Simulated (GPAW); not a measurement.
Planning a run of GPAW 26.7.0 on Sr2TaGaO6 (I4/m). The input:

```python
import json
import numpy as np
from gpaw.mpi import world
from gpaw import GPAW

calc = GPAW('gs.gpw').fixed_density(kpts={'size': (6, 6, 6), 'gamma': True},
    nbands=119,
    convergence={'bands': 102},
    txt='nscf.txt')
calc.write('full.gpw', mode='all')
res = {}
kpts = calc.get_ibz_k_points()
res['kpts'] = kpts
res['eigenvalues'] = [calc.get_eigenvalues(kpt=k) for k in range(len(kpts))]
res['n_electrons'] = calc.get_number_of_electrons()

if world.rank == 0:
    with open('result.json', 'w') as f:
        json.dump(res, f, default=lambda x: x.tolist())
```

```sh
mpirun -n 4 gpaw python run.py
```

The stored states that it reads are on a 6×6×6 mesh. It takes space group I4/m (No. 87, tetragonal). The conventional cell has a = 5.575 Å, b = 5.575 Å, c = 7.895 Å, α = 90.00°, β = 90.00°, γ = 90.00°. Sr has 12 O at 2.70 to 2.89 Å nearest. Nearest to Ta lie 6 O at 1.97 to 1.98 Å. Nearest to Ga lie 6 O at 1.97 to 1.98 Å. O has 1 Ga at 1.97 Å and 1 Ta at 1.97 Å and 4 Sr at 2.79 Å nearest. Nearest to O lie 1 Ga at 1.98 Å and 1 Ta at 1.98 Å and 4 Sr at 2.70 to 2.89 Å. Farther neighbours and most contacts between anions are not listed.

Q: How long will it take on 4 MPI ranks of Intel Xeon Platinum 8488C (Sapphire Rapids), shared host, and how much memory?

It took 75 s; on shared hardware allow 37 s to 2.5 min. Peak host memory was 1.4 GiB.

[Paths, hosts, dates, memory and timing lines, banners, echoed tables and standing remarks are left out of the program output.]

[Logs are printed without paths, hosts, clocks, repeated set-up lines and the standing remarks that a program may print on its own settings, such as how far it seeks lower states.]

[Runs of the session that timed out or met a known fault of the program may be left out.]

[Hosts, paths, dates, database ids (printed as entryN), source tags and the programs' standing remarks are cut or masked in the printed files.]
